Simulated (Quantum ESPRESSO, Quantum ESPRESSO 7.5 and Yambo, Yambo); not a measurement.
# How the form of the self-energy moves the gap of RbBr (Fm-3m)

How much does the gap of RbBr (Fm-3m) depend on the approximation to the self-energy?

Main program and level: Quantum ESPRESSO 7.5 and Yambo 5.3.0; PBE and many-body steps on it, plane waves.

The database entry behind the starting cell differs from later determinations by our own check (about 0.5 % short), so it need not match the best structure at ambient conditions.

## (1) The structure

The structure is cubic, space group Fm-3m (No. 225). The conventional cell has a = 6.854 Å, b = 6.854 Å, c = 6.854 Å, α = 90.00°, β = 90.00°, γ = 90.00°. Nearest to Rb lie 6 Br at 3.43 Å. Nearest to Br lie 6 Rb at 3.43 Å. Farther neighbours and most contacts between anions are not listed.

Structure file:

```cif
data_structure
_symmetry_space_group_name_H-M 'Fm-3m'
_symmetry_Int_Tables_number 225
_cell_length_a 6.8540
_cell_length_b 6.8540
_cell_length_c 6.8540
_cell_angle_alpha 90.000
_cell_angle_beta 90.000
_cell_angle_gamma 90.000
_cell_volume 321.98
loop_
_atom_site_label
_atom_site_type_symbol
_atom_site_symmetry_multiplicity
_atom_site_Wyckoff_symbol
_atom_site_fract_x
_atom_site_fract_y
_atom_site_fract_z
_atom_site_occupancy
Rb1 Rb 4 a 0.00000 0.00000 0.00000 1
Br1 Br 4 b 0.50000 0.00000 0.00000 1
```

The cell and positions come from the Crystallography Open Database and are kept as given unless a step says otherwise.

## (2) Empty states on the mesh, 4×4×4 mesh, 348 bands

This step: Quantum ESPRESSO 7.5; DFT, PBE, plane waves, norm-conserving pseudopotentials.

The sums over transitions need many empty states on a uniform mesh; this step solves for them.

pw.in reads:

```
&control
  calculation = 'nscf'
  prefix = 'x'
  outdir = 'o'
  pseudo_dir = 'pseudo'
/
&system
  ibrav = 0
  nat = 2
  ntyp = 2
  ecutwfc = 76.0
  nbnd = 348
  force_symmorphic = .true.
/
&electrons
  conv_thr = 1e-9
  electron_maxstep = 80
  diago_full_acc = .true.
  diago_thr_init = 5e-6
/
ATOMIC_SPECIES
  Rb 85.468 Rb.upf
  Br 79.904 Br.upf
CELL_PARAMETERS angstrom
  0.0000000000 3.4270000000 3.4270000000
  3.4270000000 0.0000000000 3.4270000000
  3.4270000000 3.4270000000 -0.0000000000
ATOMIC_POSITIONS crystal
  Rb 0.0000000000 0.0000000000 0.0000000000
  Br 0.5000000000 0.5000000000 0.5000000000
K_POINTS automatic
  4 4 4 0 0 0
```

Run with:

```
> OMP_NUM_THREADS=1 mpirun -n 4 pw.x -nk 4 -in pw.in > pw.out
```

What it wrote:

```text
Program PWSCF v.7.5 starts

     This program is part of the open-source Quantum ESPRESSO suite
     for quantum simulation of materials; please cite
         "P. Giannozzi et al., J. Phys.:Condens. Matter 21 395502 (2009);
         "P. Giannozzi et al., J. Phys.:Condens. Matter 29 465901 (2017);
         "P. Giannozzi et al., J. Chem. Phys. 152 154105 (2020);
     in publications or presentations arising from this work. More details at

     Atomic positions and unit cell read from directory:
     o/x.save/

     Message from routine setup:
[...]
46.1279  46.1888  46.2049  49.0310  49.9487  51.7198  51.7198  52.7416
     [... 32 further rows ...]
   144.1007 144.9955 146.6055 146.6055 146.9085 147.6932 147.6932 148.0930
   148.3665 148.3665 148.3797 148.3797

          k = 0.3536 0.0000 0.0000 (  6102 PWs)   bands (ev):

     [... further k-points ...]

     highest occupied, lowest unoccupied level (ev):     2.1322    6.4965

     XML data file, pseudopotentials, collected wavefunctions

=------------------------------------------------------------------------------=
   JOB DONE.
=------------------------------------------------------------------------------=
```

The job ended after 1.7 min (4 MPI ranks of Arm Neoverse N1, shared host; peak memory 0.96 GiB; 7 min of CPU time).

This step gave:

* gap: 4.364 eV
* k of the valence top: 0, 0, 0
* k of the conduction bottom: 0, 0, 0
* least direct gap: 4.364 eV
* k points computed: 8
* lowest point of the top converged band, above the valence top: 146.0202 eV

On this mesh the gap is 4.364 eV.

The density comes from a self-consistent run that is not shown.

## (3) Conversion and set-up

This step: Yambo 5.3.0; conversion and set-up on PBE, plane waves, norm-conserving pseudopotentials.

The states are converted to the many-body program's format and the q mesh is built.

Run with:

```
> (cd o/x.save; p2y > p2y.log; mv SAVE ../..); yambo > setup.log
```

What it wrote:

```text
 Yambo, version 5.3.0

 [02] CORE Variables Setup
 =========================

  [02.01] Unit cells
  ==================

  Cell kind             :  FCC
  Atoms in the cell     :  Rb  Br
  number of Rb atoms    :  1
  number of Br atoms    :  1

  List of atomic masses
  Mass of Rb    :  85.46800
  Mass of Br    :  79.90400

  List of atomic coordinates    : [cc]
  Rb1       :  0.000000  0.000000  0.000000  order 1
  Br1       :  6.476091  6.476091  6.476091  order 2

  Alat factors          :  6.476091  6.476091  6.476091 [a.u.]
  Direct lattice volume :  543.2114 [a.u.]
[...]
==========================================

 IBZ Q-points                                      :   8
 BZ  Q-points                                      :   64

 K/Q-points units:
 rlu = crystal or reduced units; cc = cartesian coordinates; iku = interal k-units

 Q [1]          [rlu]:  0.000000  0.000000  0.000000
 Q [2]          [rlu]:  0.20505E-16 -0.72508E-17  0.25000
 Q [3]          [rlu]: -0.41010E-16  0.14502E-16 -0.50000
[...]
Q [7]          [rlu]: -0.63786E-16 -0.50000     -0.50000
 Q [8]          [rlu]:  0.250000 -0.500000 -0.250000

  [03.01] X indexes
  =================

   [03.01.01] Sigma indexes
   ========================

 [06] Game Over & Game summary
```

## (4) G0W0, Godby-Needs plasmon pole

G0W0 replaces the xc potential by the self-energy, built once from these orbitals. Only a window of levels is corrected, while the sums run over the empty bands that the input names.

This step: G0W0 on PBE, plane waves, norm-conserving pseudopotentials.

gw2.in reads:

```
HF_and_locXC
gw0
dyson
ppa
em1d
rim_cut
RandQpts= 1000000
RandGvec= 1 RL
EXXRLvcs= 76 Ry
VXCRLvcs= 304 Ry
Chimod= "HARTREE"
% BndsRnXp
 1 | 149 |
%
NGsBlkXp= 11.5 Ry
% LongDrXp
 1 | 1 | 1 |
%
% GbndRnge
 1 | 149 |
%
DysSolver= "n"
ExtendOut
PPAPntXp= 27.21138 eV
% QPkrange
 1 | 1 | 12 | 15 |
%
```

Run with:

```
> OMP_NUM_THREADS=1 mpirun -n 4 yambo -F gw2.in -J gw2 -C gw2 > gw2.log
```

What it wrote:

```text
 Yambo, version 5.3.0

 [02] CORE Variables Setup
 =========================

  [... cell, symmetries and grids as in the set-up ...]

  [02.05] Energies & Occupations
  ==============================

  [X] === General ===
  [X] Electronic Temperature                        :  0.000000  0.000000 [eV K]
  [X] Bosonic    Temperature                        :  0.000000  0.000000 [eV K]
  [X] Finite Temperature mode                       : no
  [X] El. density                                   :  0.32300E+24 [cm-3]
  [X] Fermi Level                                   :  2.132238 [eV]

  [X] === Gaps and Widths ===
  [X] Conduction Band Min                           :  4.364251 [eV]
  [X] Valence Band Max                              :  0.000000 [eV]
  [X] Filled Bands                                  :  13
  [X] Empty Bands                                   :    14   348
  [X] Direct Gap                                    :  4.364251 [eV]
  [X] Direct Gap localized at k                     :  1
  [X] Indirect Gap                                  :  4.364251 [eV]
  [X] Indirect Gap between kpts                     :  1  1
  [X] Last valence band width                       :  0.354275 [eV]
  [X] 1st conduction band width                     :  2.722711 [eV]

 [03] Transferred momenta grid and indexing
 ==========================================

 IBZ Q-points                                      :   8
 BZ  Q-points                                      :   64

 K/Q-points units:
 rlu = crystal or reduced units; cc = cartesian coordinates; iku = interal k-units

 Q [1]          [rlu]:  0.000000  0.000000  0.000000
 Q [2]          [rlu]:  0.20505E-16 -0.72508E-17  0.25000
 Q [3]          [rlu]: -0.41010E-16  0.14502E-16 -0.50000
 Q [4]          [rlu]:  0.31893E-16  0.25000      0.25000
 Q [5]          [rlu]:  0.34809E-16  0.25000      0.50000
 Q [6]          [rlu]:  0.99473E-16  0.25000     -0.25000
 Q [7]          [rlu]: -0.63786E-16 -0.50000     -0.50000
 Q [8]          [rlu]:  0.250000 -0.500000 -0.250000

 [04] Coloumb potential Random Integration (RIM)
 ===============================================

  [04.01] RIM initialization
  ==========================

  * Diagonal components only detected *

  8 x (sBL volume)        :  0.057080 [a.u.]
  sBZ random points       :  1000000
  Points outside the sBZ  :   7968281
  RL volume               :  0.456637 [a.u.]
  Integrated volume       :  0.458454 [a.u.]

  [04.02] RIM integrals
  =====================

  Gamma point sphere radius             :  0.069841 [a.u.]
  Points outside the sphere             :   800476
  [Int_sBZ(q=0) 1/q^2]*(Vol_sBZ)^(-1/3) =:  7.776341
                                 should be <:  7.795600

  Summary of Coulomb integrals for non-metallic bands |Q|[au] RIM/Bare

  Q [1] 0.100000E-4 0.997530 * Q [2] 0.210057 1.069186
  Q [4] 0.242553 1.068537 * Q [6] 0.343022 1.029949
  Q [5] 0.402229 1.023412 * Q [3] 0.420114 1.020404
  Q [7] 0.485106 1.016961 * Q [8] 0.542365 1.013888

 [WARNING] [Xp] User bands 1-149 break level degeneracy

 [05] Dipoles
 ============

  [05.01] Setup: observables and procedures
  =========================================

 [06] Dynamic Dielectric Matrix (PPA)
 ====================================

 [WR./gw2//ndb.pp]---------------------------------------------------------------
  Brillouin Zone Q/K grids (IBZ/BZ)                :    8   64    8   64
  RL vectors                                       :   7343 [WF]
  Coulomb cutoff potential                         : none
  Electronic Temperature                           :  0.000000 [K]
  Bosonic    Temperature                           :  0.000000 [K]
  PPA    diel. fun.  energies                      : Perdew, Burke & Ernzerhof(X)+Perdew, Burke & Ernzerhof(C)
  wavefunctions                                    : Perdew, Burke & Ernzerhof(X)+Perdew, Burke & Ernzerhof(C)
  Global Gauge                                     : length
  X matrix size                                    :   387
  X band range                                     :    1  149
  X e/h energy range                               : -1.000000 -1.000000 [eV]
  X Time ordering                                  : R
  X Hxc Kernel                                     : HARTREE
  X Drude frequency                                :  0.000000  0.000000
  X poles                                          :  100.0000 [o/o]
  RL vectors in the sum                            :   7343
  [r,Vnl] included                                 : yes
  Field direction                                  :  0.577350E-5  0.577350E-5  0.577350E-5
  BZ energy Double Grid                            : no
  BZ energy DbGd points                            : 0
  BZ Q point size factor                           : -1.000000
  X Optical Averaged directions                    : none

 [07] Local Exchange-Correlation + Non-Local Fock
 ================================================

 [VXC] Plane waves :   48671
 [EXS] Plane waves :   6081

 QP @ state[ 1 ] K range:  1  1
 QP @ state[ 1 ] b range:  12  15

 [xc] Functional : Perdew, Burke & Ernzerhof(X)+Perdew, Burke & Ernzerhof(C)
 [xc] LIBXC used to calculate xc functional
  PP Number of Atomic Species                      :  2
  NLCC RL compoments                               :   48671
  PP Number of Atomic Species                      :  2
  NLCC RL compoments                               :   48671

 [xc] E_xc :  -16.27496 [Ha]
      E_xc :  -32.54992 [Ry]

  Local XC kind (lXC) : Perdew, Burke & Ernzerhof(X)+Perdew, Burke & Ernzerhof(C)
  Non-Local XC kind (nlXC) : Hartree-Fock

  Corrections @ K [1] :  [eV]
 <12|nlXC|12> = -19.41607  0.29846E-17 <12|lXC|12> = -14.22687 -0.62046E-21
 <13|nlXC|13> = -19.41604  0.25755E-17 <13|lXC|13> = -14.22687 -0.15341E-15
 <14|nlXC|14> = -3.641018  0.17070E-17 <14|lXC|14> = -6.942251 -0.18883E-15
 <15|nlXC|15> = -3.253735  0.84129E-18 <15|lXC|15> = -7.444604  0.59760E-20

 [08] Dyson equation: Newton solver
 ==================================

  [08.01] G0W0 (W PPA)
  ====================

  [  GW  ] Bands range     :    1  149
  [GW/PPA] G damping       :  0.100000 [eV]

  QP @ state[ 1 ] K range:  1  1
  QP @ state[ 1 ] b range:  12  15

   Sc/G bands                                       :    1  149
   Sc/G damping                                     :  0.100000 ev
   Sc bands terminator                              : no
   Sx RL components                                 :   6081

   QP @ state[ 1 ] K range                          :  1  1
   QP @ state[ 1 ] b range                          :  12  15
   GF energies kind                                 : Perdew, Burke & Ernzerhof(X)+Perdew, Burke & Ernzerhof(C)
   GF WF`s kind                                     : Perdew, Burke & Ernzerhof(X)+Perdew, Burke & Ernzerhof(C)
   Xs energies kind                                 : Perdew, Burke & Ernzerhof(X)+Perdew, Burke & Ernzerhof(C)
   Xs WF`s kind                                     : Perdew, Burke & Ernzerhof(X)+Perdew, Burke & Ernzerhof(C)

 [11] Game Over & Game summary
```

This step gave:

| Item | Value |
| --- | --- |
| G0W0 gap on the points computed | 7.531 eV |
| starting gap on the mesh | 4.364 eV |
| k of the valence top | 0, 0, 0 |
| k of the conduction bottom | 0, 0, 0 |
| least direct G0W0 gap on the computed points | 7.531 eV |
| Z at the valence top | 0.8263 |
| Z at the conduction bottom | 0.8767 |

The gap on the mesh goes from 4.36 eV to 7.53 eV, a correction of +3.17 eV.

(Part 1 of 2 ends here.)

[Paths, hosts, dates, memory and timing lines, banners, echoed tables and standing remarks are left out of the program output.]

[Logs are printed without paths, hosts, clocks, repeated set-up lines and the standing remarks that a program may print on its own settings, such as how far it seeks lower states.]

[Runs of the session that timed out or met a known fault of the program may be left out.]

[Hosts, paths, dates, database ids (printed as entryN), source tags and the programs' standing remarks are cut or masked in the printed files.]
